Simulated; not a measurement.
**TmI2 (P-3m1): Hubbard U and Hund's J by constrained RPA**

Aim: U, U′ and J for the Tm f shell of TmI2 (P-3m1).

Calculated with an electronic-structure code; non-magnetic LDA, then constrained RPA, plane waves, PAW.

## 1. Starting point

The structure is trigonal, space group P-3m1 (No. 164). Conventional cell: a = 4.090 Å, b = 4.090 Å, c = 7.609 Å, α = 90.00°, β = 90.00°, γ = 120.00°. Tm has 6 I at 3.03 Å nearest. I has 3 Tm at 3.03 Å nearest. Farther neighbours and most contacts between anions are not listed.

The cell and positions are those that the Materials Project relaxed with its own functionals (PBE, PBE+U or r2SCAN), kept fixed. At the settings of the band run the largest force is still 0.09 eV/Å. Spin-orbit coupling is left out unless a step names it. The default PAW set here is soft_2. Its files were made with PBE.

## 2. LDA bands and orbital weights

This step: DFT, LDA, plane waves, PAW.

Input file input.yaml:

```yaml
crystal:
  lattice:
    - [-2.89217283, 1.0e-08, -2.89217285]
    - [2.89217283, -2.89217285, 1.0e-08]
    - [-4.39321201, -4.39321194, 4.39321194]
  atoms:
    - { symbol: Tm, position: [0.0, 0.0, 0.0] }
    - { symbol: I, position: [0.66666667, 0.33333333, 0.75075616] }
    - { symbol: I, position: [0.33333333, 0.66666667, 0.24924384] }
kpoints:
  mp_grid: { grid: [6, 6, 4] }
  band_path:
    path:
      - [[0.0, 0.0, 0.0], [0.5, 0.0, 0.0], [0.33333333, 0.33333333, 0.0], [0.0, 0.0, 0.0], [0.0, 0.0, 0.5], [0.5, 0.0, 0.5], [0.33333333, 0.33333333, 0.5], [0.0, 0.0, 0.5]]
      - [[0.5, 0.0, 0.5], [0.5, 0.0, 0.0]]
      - [[0.33333333, 0.33333333, 0.5], [0.33333333, 0.33333333, 0.0]]
    npoints: 10
hamiltonian:
  xc: lda
scf:
  occupations: { method: gaussian, width: 0.08 }
  n_extra_bands: 21
  max_iter: 150
output:
  eigenvalues: true
  forces: true
  stress: true
  fatbands: true
  write_density: true
  write_potential: true
  elf: true
  volumetric_format: npy
```

The run is started by

```
$ dft run input.yaml --threads 4 --pin off --max-ram 9216MiB --backend cpu --events-out ev --progress --plain --runs-dir out
```

Numbers of over 12 decimals in the logs are rounded to 6 here.

What it wrote:

```text
Tm: projections on atomic orbitals take those of the free atom [Kr 4d10] 4f13 5s2 5p6 5d0 6s2, of charge +0.00 (hamiltonian.pseudopotentials.projection_atoms); the dataset's partial waves leave at most 2.0e-4 of an orbital's norm unspanned inside its sphere
scf.n_extra_bands = 21 over 29 filled bands (N_el = 57.0): the run solves 50 bands
Engine: dft, aarch64-unknown-linux-gnu
Pseudopotentials: kind: paw
Pseudopotential: Tm, paw, valence charge 23, recommended cutoff 420 eV (normal), Tm.paw
Pseudopotential: I, paw, valence charge 17, recommended cutoff 420 eV (normal), I.paw
Functional definition: SPW92
  exchange = slater_x
  correlation = pw_c
Crystal: 3 atoms, lattice volume = 110.243 Å³
Basis set: ecut = 420 eV, 2161 PW (Γ)
Bands: 50, of which v1, the nominal top of the filled ones, is band 29 counted from 1 (28 counted from 0)
Symmetry: 12 space group operations
Space group: P-3m1 (ITA 164), of the structure as read, at distance tolerance 4.8e-5 Å
k-points: 24 of 144
Non-local potential: Tm, projectors of the file, l = 0: 3, l = 1: 2, l = 2: 2, l = 3: 3
Non-local potential: I, projectors of the file, l = 0: 2, l = 1: 2, l = 2: 2, l = 3: 2
PAW form: soft (Blöchl's): semilocal exchange-correlation on the pseudo side does not see the compensation charge
PAW frozen core: Tm, regenerated for the run's functional, and the local potential with it (the file was generated under x = pbe(κ = 0.804, μ = 0.219515), c = pbe(β = 0.066725))
PAW frozen core: I, regenerated for the run's functional, and the local potential with it (the file was generated under x = pbe(κ = 0.804, μ = 0.219515), c = pbe(β = 0.066725))
PAW one-centre angular grid: Tm, 590 points (default); XC on 64 Gauss nodes
PAW one-centre angular grid: I, 590 points (default); XC on 64 Gauss nodes
Initial density: superposition of atomic densities (neutral atoms: chi_scale 0, normalization atom), corrected by the library's trained network
Initial wavefunctions: pseudopotential atomic-orbital guess
Functional: x = slater, c = lda
SCF iter   1: F=—  HF=-27398.165927 eV  |F-HF|=—  |Δ(HF+E_count)|=         —  Δρ=7.19e-3  dr2=7.10e-2  ethr=1.77e-3  ⟨swp⟩=6.9  Hψ=6014  notcnv=0  defer=221
preconditioner: auto → LDOS  [metal: Δε(μ)=0.003 eV  Ē_g=11.390 eV  σ=0.080 eV  W_gap=0.02  n_scr=34 (ndim 8)  ℏωp=19.0 eV  f_vac=0.159  D(μ)=24.53/eV (n_scr^D=464)  β→1.0]
SCF iter   2: F=—  HF=-27398.175984 eV  |F-HF|=—  |Δ(HF+E_count)|=   1.01e-2  Δρ=1.30e-2  dr2=5.78e-2  ethr=1.24e-4  ⟨swp⟩=2.2  Hψ=2247  notcnv=0  defer=325
SCF iter   3: F=—  HF=-27398.323432 eV  |F-HF|=—  |Δ(HF+E_count)|=   1.47e-1  Δρ=3.28e-2  dr2=2.92e-1  ethr=1.01e-4  ⟨swp⟩=2.0  Hψ=1732  notcnv=0  defer=325  recentre
SCF iter   4: F=—  HF=-27398.167540 eV  |F-HF|=—  |Δ(HF+E_count)|=   1.56e-1  Δρ=1.12e-2  dr2=4.60e-2  ethr=1.01e-4  ⟨swp⟩=2.0  Hψ=2222  notcnv=0  defer=325
SCF iter   5: F=—  HF=-27398.150688 eV  |F-HF|=—  |Δ(HF+E_count)|=   1.69e-2  Δρ=1.76e-3  dr2=3.60e-3  ethr=8.08e-5  ⟨swp⟩=1.0  Hψ=872  notcnv=0  defer=325
SCF iter   6: F=—  HF=-27398.152209 eV  |F-HF|=—  |Δ(HF+E_count)|=   1.52e-3  Δρ=5.78e-3  dr2=9.39e-3  ethr=6.32e-6  ⟨swp⟩=2.0  Hψ=1480  notcnv=0  defer=325
SCF iter   7: F=—  HF=-27398.150366 eV  |F-HF|=—  |Δ(HF+E_count)|=   1.84e-3  Δρ=3.41e-3  dr2=3.71e-3  ethr=6.32e-6  ⟨swp⟩=1.0  Hψ=872  notcnv=0  defer=325
SCF iter   8: F=—  HF=-27398.149578 eV  |F-HF|=—  |Δ(HF+E_count)|=   7.88e-4  Δρ=1.03e-3  dr2=6.63e-4  ethr=6.32e-6  ⟨swp⟩=1.0  Hψ=872  notcnv=0  defer=325
SCF iter   9: F=—  HF=-27398.149665 eV  |F-HF|=—  |Δ(HF+E_count)|=   8.71e-5  Δρ=1.59e-3  dr2=8.19e-4  ethr=1.16e-6  ⟨swp⟩=1.8  Hψ=967  notcnv=0  defer=325  recentre
SCF iter  10: F=—  HF=-27398.149554 eV  |F-HF|=—  |Δ(HF+E_count)|=   1.11e-4  Δρ=7.17e-4  dr2=3.67e-4  ethr=1.16e-6  ⟨swp⟩=2.0  Hψ=1190  notcnv=0  defer=325
SCF iter  11: F=—  HF=-27398.149480 eV  |F-HF|=—  |Δ(HF+E_count)|=   7.38e-5  Δρ=1.71e-4  dr2=9.99e-6  ethr=6.45e-7  ⟨swp⟩=2.1  Hψ=1179  notcnv=0  defer=325
SCF iter  12: F=—  HF=-27398.149479 eV  |F-HF|=—  |Δ(HF+E_count)|=   1.13e-6  Δρ=4.25e-4  dr2=8.88e-5  ethr=1.75e-8  ⟨swp⟩=2.1  Hψ=1586  notcnv=0  defer=325
SCF iter  13: F=—  HF=-27398.149471 eV  |F-HF|=—  |Δ(HF+E_count)|=   8.09e-6  Δρ=4.38e-4  dr2=5.46e-5  ethr=1.75e-8  ⟨swp⟩=2.1  Hψ=1571  notcnv=0  defer=325
SCF iter  14: F=—  HF=-27398.149460 eV  |F-HF|=—  |Δ(HF+E_count)|=   1.07e-5  Δρ=1.21e-4  dr2=4.15e-6  ethr=1.75e-8  ⟨swp⟩=2.0  Hψ=1038  notcnv=0  defer=324
SCF iter  15: F=—  HF=-27398.149459 eV  |F-HF|=—  |Δ(HF+E_count)|=   6.92e-7  Δρ=1.54e-5  dr2=6.93e-8  ethr=1.75e-10  ⟨swp⟩=19.7  Hψ=11881  notcnv=0
SCF iter  16: F=—  HF=-27398.149459 eV  |F-HF|=—  |Δ(HF+E_count)|=   1.16e-9  Δρ=8.92e-6  dr2=2.76e-8  ethr=1.22e-10  ⟨swp⟩=8.8  Hψ=6240  notcnv=0
SCF iter  17: F=-27398.149459 eV  HF=-27398.149459 eV  |F-HF|=4.47e-8  |Δ(HF+E_count)|=   2.32e-8  Δρ=6.78e-6  dr2=1.50e-8  ethr=4.84e-11  ⟨swp⟩=8.5  Hψ=6054  notcnv=0
SCF 1 converged in 17 iterations: F = -27398.149459 eV  dr2 = 1.50e-8
  greatest PAW one-centre occupation: 1.000 electrons in one spin orbital (limit 2), on the I atom at site 2 (counted from 0), in its partial waves of l = 2
NSCF: frozen V_eff on 93 k-points
SCF converged after 17 iterations
Free energy (F): -27398.149459 eV
Harris-Foulkes:  -27398.149459 eV  (|F-HF|=4.47e-8)
Internal energy: -27398.064262 eV  (E = F + TS)
E sigma→0 (E₀):  -27398.106861 eV
Entropy (-TS):   -0.085198 eV (-28.399 meV/atom)
Fermi energy:    8.704403 eV
--- Per-component energies (eV) ---
  E_band       = -770.812179
  E_kinetic    = 732.754242
  E_local      = -11909.483495  (includes V_loc(G=0)·N_el)
  E_nonlocal   = 1353.502685
  E_hartree    = 5514.533976
  E_xc         = -419.078505
  E_vxc        = -452.204167  (∫ρ·V_xc dr)
  E_paw        = -16672.067535  (= ΣΔE_a)
  E_vpaw       = -1524.442146  (= ΣTr[D̂ρ^β])
  E_aug_tail   = 0.000109  (compensation charges beyond the density's cutoff)
  E_ewald      = -6001.815942
  E_core_change = 3.590204  (= ΣΔE_core)
  E_smearing   = -0.085198  (= −TS)
  E_closure    = -0.000000  (closes the sum)
  Σ components = -27398.149459   (vs F -27398.149459, Δ=0.00e0)
--- Forces (eV/Å), atoms counted from 1 ---
  atom   1  Tm     0.00000000     0.00000000    -0.00000000
  atom   2  I     -0.04951039    -0.04951039     0.04951039
  atom   3  I      0.04951039     0.04951039    -0.04951039
  max |Σ_I F_I| component: 6.94e-18 eV/Å
--- Stress (GPa, compression-positive) ---
        0.484828      -0.970944       0.970944
       -0.970944       0.484828       0.970944
        0.970944       0.970944       0.484828
  P = ⅓ Tr σ = 0.4848 GPa (4.848 kbar)
--- Band table (eV; the first three rows and the last of 24) ---
  k-point 0: bands = [... 25 lower, 8.6469, 8.6912, 8.7309, 8.7309, 9.8223, 10.7529, 10.9486, 10.9486, ... 17 higher]
  k-point 1: bands = [... 25 lower, 8.6469, 8.6587, 8.7264, 8.7264, 10.3114, 10.9348, 10.9348, 10.9669, ... 17 higher]
  k-point 2: bands = [... 25 lower, 8.6450, 8.6469, 8.7221, 8.7221, 10.4719, 10.9212, 10.9212, 11.7578, ... 17 higher]
  k-point 23: bands = [... 25 lower, 8.5903, 8.6193, 8.6193, 8.6363, 10.8556, 10.8556, 11.7205, 13.4458, ... 17 higher]
```

Wall time 9.5 s (4 threads of Arm Neoverse V1, shared host); peak memory 0.58 GiB; 36 s of CPU time.

Numbers from this step:

| Property | Result |
| --- | --- |
| pressure | 0.4848 GPa |

Electronic bands along the path, in eV, zero at the Fermi level:

```
    point  band 26  band 27  band 28  band 29  band 30  band 31  band 32  band 33
        Γ    -0.06    -0.01     0.03     0.03     1.12     2.05     2.24     2.24
  halfway    -0.10    -0.09    -0.07    -0.03     1.08     2.05     3.17     3.58
        M    -0.10    -0.10    -0.06    -0.02     0.44     2.89     3.37     4.59
  halfway    -0.11    -0.10    -0.08    -0.07     1.28     3.11     3.33     3.93
        K    -0.11    -0.09    -0.09    -0.07     2.57     2.67     2.67     4.01
  halfway    -0.10    -0.08    -0.08    -0.06     1.64     1.81     3.12     3.83
        Γ    -0.06    -0.01     0.03     0.03     1.12     2.05     2.24     2.24
  halfway    -0.06    -0.05     0.02     0.02     1.61     2.23     2.23     2.26
        A    -0.06    -0.06     0.02     0.02     1.77     2.22     2.22     3.05
  halfway    -0.10    -0.09    -0.08    -0.02     1.10     2.45     3.22     3.25
        L    -0.10    -0.10    -0.06    -0.01     0.39     2.68     2.74     4.37
  halfway    -0.11    -0.09    -0.08    -0.06     1.07     2.75     3.53     3.90
        H    -0.11    -0.09    -0.09    -0.07     2.15     2.15     3.02     4.74
  halfway    -0.10    -0.08    -0.08    -0.07     1.53     1.91     3.39     3.60
        A    -0.06    -0.06     0.02     0.02     1.77     2.22     2.22     3.05
jump to L    -0.10    -0.10    -0.06    -0.01     0.39     2.68     2.74     4.37
  halfway    -0.10    -0.10    -0.06    -0.02     0.42     2.58     3.39     4.35
        M    -0.10    -0.10    -0.06    -0.02     0.44     2.89     3.37     4.59
jump to H    -0.11    -0.09    -0.09    -0.07     2.15     2.15     3.02     4.74
  halfway    -0.11    -0.09    -0.09    -0.07     2.37     2.37     2.79     4.16
        K    -0.11    -0.09    -0.09    -0.07     2.57     2.67     2.67     4.01
```

Of the projections kept (Tm 5d, Tm 4f, I 5p), the largest for each band there; the rest of the weight can lie on other orbitals:

```
point     band 26     band 27     band 28     band 29     band 30     band 31     band 32     band 33
    Γ  Tm 4f 1.00  Tm 4f 0.94  Tm 4f 0.92  Tm 4f 0.92   I 5p 0.29  Tm 5d 0.34  Tm 5d 0.94  Tm 5d 0.94
    M  Tm 4f 1.00  Tm 4f 1.00  Tm 4f 0.99  Tm 4f 0.97  Tm 5d 0.86   I 5p 0.11  Tm 4f 0.01  Tm 5d 0.61
    K  Tm 4f 1.00  Tm 4f 0.99  Tm 4f 0.99  Tm 4f 1.00  Tm 5d 0.44  Tm 5d 0.72  Tm 5d 0.72  Tm 5d 0.46
    Γ  Tm 4f 1.00  Tm 4f 0.94  Tm 4f 0.92  Tm 4f 0.92   I 5p 0.29  Tm 5d 0.34  Tm 5d 0.94  Tm 5d 0.94
    A  Tm 4f 0.97  Tm 4f 1.00  Tm 4f 0.93  Tm 4f 0.93  Tm 5d 0.65  Tm 5d 0.93  Tm 5d 0.93   I 5p 0.29
    L  Tm 4f 0.99  Tm 4f 1.00  Tm 4f 0.99  Tm 4f 0.97  Tm 5d 0.83  Tm 5d 0.15  Tm 4f 0.02           -
```

ELF in the ac plane at fractional y = 0.000, with atoms of Tm within 0.2 Å of it. It is the smooth field of the valence electrons, not physical close to the nuclei.

Ten even steps from '_' (0.00) to '@' (0.76), each cell a mean:
```
**@@@@++..__..::..__::##@@%%
@@@@##--....====--....==%%@@
**++--..::++##%%**==....==**
......::++%%@@@@@@##==......
____..==%%@@@@@@@@@@**--____
____::++%%@@@@@@@@@@##==..__
____::++%%@@@@@@@@@@##==..__
____::==%%@@@@@@@@@@**==..__
____..--**%%@@@@%%##++::____
______..--++****++==::..____
__________..........________
____________________________
____________________________
______..::--======--..______
____..::++##%%%%%%**==::____
____..==##@@@@@@@@%%**--..__
____::++%%@@@@@@@@@@##==..__
____::++%%@@@@@@@@@@%%++..__
____::++%%@@@@@@@@@@##==..__
____..::**%%@@@@@@%%++::____
==--....--**%%%%%%++::..::--
@@%%++::..::++**==::..--##@@
%%@@%%++....::::..__::**@@@@
--##@@**..__....____--##@@**
```
Columns run along a (4.1 Å), rows up along c (7.6 Å). Atoms in or near the plane, at fractional coordinates: Tm at (0.00, 0.00).

Valence density in the ac plane at fractional y = 0.000, with atoms of Tm within 0.2 Å of it. It is the smooth field of the valence electrons, not physical close to the nuclei.

Ten steps, logarithmic in the rise over the least value, from '_' (0 e/Å³) to '@' (51 e/Å³), each cell a mean:
```
%%##==::____________..::++##
++==::..______________..--++
::::..__________________..::
____________________________
____________......__________
____________......__________
____________....____________
____________________________
____________________________
____________________________
____________________________
____________________________
____________________________
____________________________
____________________________
____________________________
______________..____________
____________......__________
____________......__________
____________________________
....____________________....
==--::..______________..::--
##**--..______________::==##
@@%%==::____________..::**%%
```
Columns run along a (4.1 Å), rows up along c (7.6 Å). Atoms in or near the plane, at fractional coordinates: Tm at (0.00, 0.00).

(Continued in part 2 of 2.)

[Paths, hosts, dates, memory and timing lines, banners, echoed tables and standing remarks are left out of the program output.]

[Logs are printed without paths, hosts, clocks, repeated set-up lines and the standing remarks that a program may print on its own settings, such as how far it seeks lower states.]

[Runs of the session that timed out or met a known fault of the program may be left out.]

[Hosts, paths, dates, database ids (printed as entryN), source tags and the programs' standing remarks are cut or masked in the printed files.]
